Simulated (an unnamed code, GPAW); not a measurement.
## Accuracy in the optics of Te2Mo (model structure)

How far do the settings move the optical read-outs of Te2Mo (model structure)? The cell was made here by substitution or stacking, whether or not such a phase is known. The cell is first relaxed with the unnamed code.

Program: GPAW 26.7.0. Level of theory: DFT, revPBE, plane-wave PAW (GPAW data sets), scalar-relativistic, RPA, optical limit. Results are calculated unless marked as measured.

### 1. The starting structure

The cell holds 3 atoms: 2 Te and 1 Mo. Its edges and angles: a = 3.502 Å, b = 3.502 Å, c = 30.855 Å, α = 90.0°, β = 90.0°, γ = 120.0°. All W replaced by Mo in a single layer of Te2W. Vacuum lies along c. The height across the vacuum is the one that the program set for its solve, not the one typed.

### 2. Relaxation

Spectra hang on bond lengths, so the cell is first brought to its minimum.

This step: DFT, revPBE, plane-wave PAW, default files, scalar-relativistic, relaxation (unnamed code).

Input file input.yaml:

```yaml
crystal:
  lattice:
    - [3.5020648309, -2.9e-09, 0.0]
    - [-1.7510324129, 3.0328771107, 0.0]
    - [0.0, 0.0, 19.58657358]
  atoms:
    - { symbol: Te, position: [0.0, 0.0, 0.59005189] }
    - { symbol: Te, position: [0.0, 0.0, 0.40994811] }
    - { symbol: Mo, position: [0.6666666667, 0.3333333333, 0.5] }
  periodic: [true, true, false]
kpoints:
  mp_grid: { grid: [7, 7, 1] }
scf:
  occupations: { method: fermi_dirac, width: 0.05 }
hamiltonian:
  xc: revpbe
output:
  forces: true
  stress: true
relax:
  f_tol: 0.02
  max_steps: 50
  cell: {}
```

Launch:

```console
dft run input.yaml --threads 1 --pin off --max-ram 4096MiB --backend cpu --events-out ev --progress --plain --runs-dir out
```

Numbers of over 12 decimals in the logs are rounded to 6 here.

What it wrote:

```text
[...]
cell:  # Å, volume = 342.6799 Å³
    - [3.581085, -2.9881803845177122e-9, 0.0]
    - [-1.790542, 3.101311, 0.0]
    - [0.0, 0.0, 30.855232]
  atoms:
    - { symbol: Te, position: [-1.233581138454445e-17, -2.4671622769088904e-17, 0.375986] }
    - { symbol: Te, position: [-1.233581138454445e-17, -2.4671622769088904e-17, 0.258803] }
    - { symbol: Mo, position: [0.666667, 0.333333, 0.317395] }
[key lines of the parts left out:]
SCF converged after 8 iterations
Free energy (F): -18934.391467 eV
Fermi energy:    -4.248807 eV
P = ½ c Tr σ = -0.0029 N/m
```

The job ended after 33 s (1 thread of Arm Neoverse V2, shared host; peak memory 0.46 GiB).

With the open boundary the program solves in a cell lengthened to 30.9 Å along the normal; volumes below are of that cell.

The steps of the relaxation:

```tsv
step	energy less that of the first step (eV)	largest force component (eV/Å)	volume (Å³)
1	0.0000	1.0646	327.72
2	0.1115	1.4746	336.38
3	-0.1074	0.1662	343.32
4	-0.1096	0.0095	343.11
5	-0.1097	0.0002	342.68
6*	-0.1103	0.0001	342.68
```

Relaxation steps marked * repeat the geometry before them on a plane-wave basis chosen anew for their cell, so energy and pressure can jump there. Relaxation step 2 was tried and not accepted.

The run keeps the 12 symmetry operations that it works with, so distortions that break them were not tested.

```tsv
cell as run	before	after	change
a (Å)	3.502	3.581	+2.3 %
b (Å)	3.502	3.581	+2.3 %
```

The atoms that moved most (Å, along periodic axes as changes of fractional coordinates times the final cell, across vacuum about the mean position):

```tsv
atom	dx	dy	dz	length
Te2	0.000	0.000	-0.044	0.044
Te1	0.000	0.000	0.044	0.044
```

Final coordinates:

```xyz
3
Lattice="3.5811 0.0000 0.0000 -1.7905 3.1013 0.0000 0.0000 0.0000 30.8552" Properties=species:S:1:pos:R:3
Te    0.0000    0.0000   11.6011
Te    0.0000    0.0000    7.9854
Mo    1.7905    1.0338    9.7933
```

The relaxation ends with a largest force component of 5.5e-5 eV/Å.

### 3. Ground state

The self-consistent density comes first; it also tells whether there is a gap, which decides the occupations and the need for a Drude term.

This step: DFT, revPBE, plane-wave PAW (GPAW data sets), scalar-relativistic, ground state (GPAW 26.7.0).

The cell differs from the one that the last finished run ended in (c 30.855 → 19.587 Å).

Input file gs.py:

```python
from ase import Atoms
from ase.dft.bandgap import bandgap
from gpaw import GPAW, PW, FermiDirac

atoms = Atoms(['Te', 'Te', 'Mo'],
              cell=[[3.581084940883, -0.000000002972, 0.000000000000],
                    [-1.790542467868, 3.101310533401, 0.000000000000],
                    [0.000000000000, 0.000000000000, 19.586573580000]],
              scaled_positions=[[1.000000000000, 1.000000000000, 0.592300438900],
                                [1.000000000000, 1.000000000000, 0.407699561100],
                                [0.666666666667, 0.333333333333, 0.500000000000]],
              pbc=[True, True, False])
atoms.calc = GPAW(mode=PW(500), xc='revPBE', kpts={'size': (7, 7, 1), 'gamma': True},
                  occupations=FermiDirac(0.05), maxiter=150, txt='gs.txt')
print('energy (eV)', atoms.get_potential_energy())
print('Fermi level (eV)', atoms.calc.get_fermi_level())
print('valence electrons', atoms.calc.get_number_of_electrons())
print('gap (eV)', bandgap(atoms.calc, output=None)[0])
print('direct gap (eV)', bandgap(atoms.calc, direct=True, output=None)[0])
atoms.calc.write('gs.gpw')
```

Launch:

```console
OMP_NUM_THREADS=1 python gs.py
```

What it wrote:

```text
__  _  _
 | _ |_)|_||  |
 |__||  | ||/\| - 26.7.0

Versions:
  Python: 3.12.14
  ASE:    3.29.0
  Numpy:  2.5.5
  Scipy:  1.18.1
  Libxc:  7.0.0

Input parameters:
  mode=PW(ecut=500.0),
  kpts=MonkhorstPack(size=(7, 7, 1), gamma=True),
  maxiter=150,
  occupations=Occupations(name='fermi-dirac', width=0.05, fixmagmom=False),
  xc=XC(name='revPBE')

Diagonalizing LCAO Hamiltonian
Converting LCAO to pw mode

         Te
[...]
|          6 |        -5.196 |     2.000 |
[...]
|         18 |         4.075 |     0.000 |
|         19 |         4.779 |     0.000 |

Gap: 1.331 eV
Transition (v -> c):
  (s=0, k=6, n=12, [0.43, 0.29, 0.00]) -> (s=0, k=6, n=13, [0.43, 0.29, 0.00])
No difference between direct/indirect transitions
vacuum-level: 4.425  # V

--- standard output ---
energy (eV) -17.501319
Fermi level (eV) 0.149290
valence electrons 26.0
gap (eV) 1.331386
direct gap (eV) 1.331386
[key lines of the parts left out:]
Converged in 11 steps
Free energy:     -17.501319
dipole moment: (48.184937, -27.819703, -0.000551)  # |e|*Ang
```

Numbers from this step:

* energy: -17.50 eV
* Fermi energy: 0.1493 eV
* gap on the k-mesh: 1.331 eV
* direct gap on the mesh: 1.331 eV
* electrons: 26

There is a gap, 1.33 eV on this mesh (points off the mesh can give less), so no carriers' term is needed.

### 4. Bands for the response

The response needs many more empty bands than the density does.

This step: DFT, revPBE, plane-wave PAW (GPAW data sets), scalar-relativistic, bands at fixed density (GPAW 26.7.0).

Input file nscf.py:

```python
from ase.dft.bandgap import bandgap
from gpaw import GPAW, FermiDirac

calc = GPAW('gs.gpw').fixed_density(kpts={'size': (24, 24, 1), 'gamma': True}, nbands=56, convergence={'bands': 50},
                                    occupations=FermiDirac(0.001), txt='nscf.txt')
print('gap (eV)', bandgap(calc, output=None)[0])
print('direct gap (eV)', bandgap(calc, direct=True, output=None)[0])
print('top band over the Fermi level (eV)', min(calc.get_eigenvalues(kpt=k)[49] for k in range(len(calc.get_ibz_k_points()))) - calc.get_fermi_level())
calc.write('full.gpw', mode='all')
```

Launch:

```console
OMP_NUM_THREADS=1 python nscf.py
```

What it wrote:

```text
Diagonalizing LCAO Hamiltonian
Converting LCAO to pw mode
convergence criteria:
- Maximum integral of absolute [eigenst]ate change: 4e-08 eV^2 / valence electron
maximum number of iterations: 150

SCF iterations
|iter     |      energy | eigst |  dens |
|iter:   1||             | +3.52 |       |
|iter:   2||             | +2.16 |       |
|iter:   3||             | +1.26 |       |
[...]
|iter:  14||             | -6.63 |       |
|iter:  15||             | -7.12 |       |
|iter:  16||             | -7.52c|       |
SCF steps: 16
  __  _  _
 | _ |_)|_||  |
 |__||  | ||/\| - 26.7.0

Versions:
  Python: 3.12.14
  ASE:    3.29.0
  Numpy:  2.5.5
  Scipy:  1.18.1
  Libxc:  7.0.0

Input parameters:
  mode=PW(ecut=500.0),
  convergence={'bands': 50},
  gpts=array([ 20,  20, 105]),
  kpts=MonkhorstPack(size=(24, 24, 1), gamma=True),
  maxiter=150,
  nbands=56,
  occupations=Occupations(name='fermi-dirac', width=0.001, fixmagmom=False),
  parallel={},
  xc=XC(name='revPBE')

--- standard output ---
gap (eV) 1.018555
direct gap (eV) 1.018555
top band over the Fermi level (eV) 16.516873
```

This step gave:

```
gap on the k-mesh      : 1.019 eV
direct gap on the mesh : 1.019 eV
```

### 5. Dielectric function, RPA

Local fields let the induced charge screen the field inside the cell, which as a rule lowers ε, most along directions where the density is uneven.

This step: DFT, revPBE, plane-wave PAW (GPAW data sets), scalar-relativistic, RPA, optical limit (GPAW 26.7.0).

Input file df.py:

```python
from gpaw.response.df import DielectricFunction

df = DielectricFunction('full.gpw', frequencies={'type': 'nonlinear', 'domega0': 0.03, 'omega2': 8},
                        ecut=80,
                        eta=0.2,
                        nbands=50,
                        truncation='2D',
                        txt='df.txt')
for direction in ['x', 'z']:
    df.get_polarizability(xc='RPA', direction=direction, filename=f'df_{direction}.csv')
```

Launch:

```console
OMP_NUM_THREADS=1 python df.py
```

What it wrote:

```text
Using integrator: PointIntegrator
NonLinearFrequencyDescriptor(from 0.000 to 80.325 eV, 520 points)
Nonperiodic BCs:  [False False  True]
Using integrator: PointIntegrator
NonLinearFrequencyDescriptor(from 0.000 to 80.325 eV, 520 points)
Nonperiodic BCs:  [False False  True]

Calculating chi0 body with:
    Ground state adapter containing:
    Number of spins: 1
    Number of kpoints: 576
    Number of irreducible kpoints: 61
    Number of completely occupied states: 13
    Number of partially occupied states: 13

    Linear response parametrization:
    q_c: [0.0, 0.0, 0.0]
[...]
Calculating chi0 optical extensions with:
    Ground state adapter containing:
    Number of spins: 1
    Number of kpoints: 576
    Number of irreducible kpoints: 61
    Number of completely occupied states: 13
    Number of partially occupied states: 13

    Linear response parametrization:
    Number of frequency points: 520
    Planewave cutoff: 80.0
    Number of bands: 50
    Number of planewaves: 371
    Broadening (eta): 0.2
Integrating chi0 head and wings.

Symmetries of q_c:
    Direct symmetries (Uq -> q): 12
    Indirect symmetries (TUq -> q): 12
In total 24 allowed symmetries.

61 groups of equivalent kpoints. 89.409722% reduction.

Integral kind: spectral function wings
```

This step gave:

* static polarisability along x: 9.162 Å
* strongest absorbance peak: 2.964 eV
* peak absorbance: 17.41 %

The absorbance of the free sheet, E ∥ x has structure finer than the step of the table below, so its rows give means over 0.5 eV, whole bins alone (the curve runs from 0 to 16.4 eV). Peaks (eV: height): 2.98: 17.4, 4.89: 16.9, 8.39: 14.7.

Values under the direct gap are tails of Lorentzian lines. Table of absorbance of the free sheet, E ∥ x by photon energy; means over each step:

```tsv
photon energy (eV)	absorbance of the free sheet, E ∥ x (%)
0.5	0.166
1.0	1.43
1.5	5.09
2.0	9.38
2.5	12.7
3.0	17.0
3.5	15.6
4.0	13.2
4.5	14.6
5.0	15.2
5.5	9.29
6.0	7.39
6.5	6.77
7.0	6.74
7.5	8.13
8.0	11.5
8.5	14.3
9.0	13.0
9.5	11.6
10.0	9.53
10.5	8.19
11.0	7.92
11.5	6.69
12.0	6.87
12.5	6.36
13.0	5.83
13.5	5.31
14.0	4.71
14.5	4.58
15.0	5.31
15.5	4.92
16.0	4.25
```

### 6. Fewer bands

The geometry of step 5 again, with the band count changed.

How many empty bands does the window need?

Edit df.py of step 5 so:

```diff
@@ -5,6 +5,6 @@
                         eta=0.2,
-                        nbands=50,
+                        nbands=25,
                         truncation='2D',
                         txt='df.txt')
-for direction in ['x', 'z']:
+for direction in ['x']:
     df.get_polarizability(xc='RPA', direction=direction, filename=f'df_{direction}.csv')
```

Launch:

```console
OMP_NUM_THREADS=1 python df.py
```

What it wrote:

```text
Using integrator: PointIntegrator
NonLinearFrequencyDescriptor(from 0.000 to 70.925 eV, 507 points)
Nonperiodic BCs:  [False False  True]
Using integrator: PointIntegrator
NonLinearFrequencyDescriptor(from 0.000 to 70.925 eV, 507 points)
Nonperiodic BCs:  [False False  True]

Calculating chi0 body with:
    Ground state adapter containing:
    Number of spins: 1
    Number of kpoints: 576
    Number of irreducible kpoints: 61
    Number of completely occupied states: 13
    Number of partially occupied states: 13

    Linear response parametrization:
    q_c: [0.0, 0.0, 0.0]
[...]
Calculating chi0 optical extensions with:
    Ground state adapter containing:
    Number of spins: 1
    Number of kpoints: 576
    Number of irreducible kpoints: 61
    Number of completely occupied states: 13
    Number of partially occupied states: 13

    Linear response parametrization:
    Number of frequency points: 507
    Planewave cutoff: 80.0
    Number of bands: 25
    Number of planewaves: 371
    Broadening (eta): 0.2
Integrating chi0 head and wings.

Symmetries of q_c:
    Direct symmetries (Uq -> q): 12
    Indirect symmetries (TUq -> q): 12
In total 24 allowed symmetries.

61 groups of equivalent kpoints. 89.409722% reduction.

Integral kind: spectral function wings
```

Numbers from this step:

```
static polarisability along x : 8.967 Å
strongest absorbance peak     : 2.970 eV
peak absorbance               : 17.33 %
```

The runs together. Table of absorbance of the free sheet by photon energy; read off at these points:

```tsv
photon energy (eV)	base run (%)	fewer bands (%)
0.00	0	0
0.50	0.138	0.136
1.00	1.33	1.30
1.50	4.79	4.72
2.00	9.30	9.23
2.50	12.3	12.1
3.00	17.4	17.3
3.50	15.6	15.6
4.00	13.1	13.1
4.50	14.5	14.5
4.89	16.8	16.9
5.00	15.8	16.0
5.50	8.99	9.18
6.00	7.41	-
6.50	6.78	-
7.00	6.68	-
7.50	8.01	-
8.00	11.2	-
8.39	14.7	-
8.50	14.5	-
9.00	12.9	-
9.50	11.7	-
10.00	9.65	-
10.50	8.10	-
11.00	8.00	-
11.50	6.55	-
12.00	6.93	-
12.50	6.35	-
13.00	5.77	-
13.50	5.40	-
14.00	4.76	-
14.50	4.42	-
15.00	5.36	-
15.50	4.90	-
16.00	4.18	-
```

The static polarisability goes from 9.16 to 8.97 Å and the strongest peak hardly moves (2.964 to 2.970 eV).

### 7. A changed input

In this try the input is made faulty on purpose, to show what that does.

Edit df.py of step 6 so:

```diff
@@ -5,6 +5,6 @@
                         eta=0.2,
-                        nbands=25,
+                        nbands=50,
                         truncation='2D',
                         txt='df.txt')
-for direction in ['x']:
+for direction in ['w']:
     df.get_polarizability(xc='RPA', direction=direction, filename=f'df_{direction}.csv')
```

Launch:

```console
OMP_NUM_THREADS=1 python df.py
```

What it wrote:

```text
Using integrator: PointIntegrator
NonLinearFrequencyDescriptor(from 0.000 to 80.325 eV, 520 points)
Nonperiodic BCs:  [False False  True]
Using integrator: PointIntegrator
NonLinearFrequencyDescriptor(from 0.000 to 80.325 eV, 520 points)
Nonperiodic BCs:  [False False  True]

Calculating chi0 body with:
    Ground state adapter containing:
    Number of spins: 1
    Number of kpoints: 576
    Number of irreducible kpoints: 61
    Number of completely occupied states: 13
    Number of partially occupied states: 13

    Linear response parametrization:
    q_c: [0.0, 0.0, 0.0]
    Number of frequency points: 520
    Planewave cutoff: 80.0
    Number of bands: 50
    Number of planewaves: 371
    Broadening (eta): 0.2

Integrating chi0 body.

Symmetries of q_c:
    Direct symmetries (Uq -> q): 12
    Indirect symmetries (TUq -> q): 12
In total 24 allowed symmetries.

61 groups of equivalent kpoints. 89.409722% reduction.

Integral kind: spectral function

Calculating chi0 optical extensions with:
    Ground state adapter containing:
    Number of spins: 1
    Number of kpoints: 576
    Number of irreducible kpoints: 61
    Number of completely occupied states: 13
    Number of partially occupied states: 13

    Linear response parametrization:
    Number of frequency points: 520
    Planewave cutoff: 80.0
    Number of bands: 50
    Number of planewaves: 371
    Broadening (eta): 0.2
Integrating chi0 head and wings.

Symmetries of q_c:
    Direct symmetries (Uq -> q): 12
    Indirect symmetries (TUq -> q): 12
In total 24 allowed symmetries.

61 groups of equivalent kpoints. 89.409722% reduction.

Integral kind: spectral function wings

--- standard output ---
[traceback left out]
KeyError: 'w'
```

The run ended with an error.

The fault put into the input: a direction that is no axis.

The base run's input doesn't have this fault.

(Continued in part 2 of 2.)

[Machine, clock and banner lines and Python warnings are left out of the logs.]

[Logs are printed without paths, hosts, clocks, repeated set-up lines and the standing remarks that a program may print on its own settings, such as how far it seeks lower states.]

[Hosts, paths, dates, database ids (printed as entryN), source tags and the programs' standing remarks are cut or masked in the printed files.]
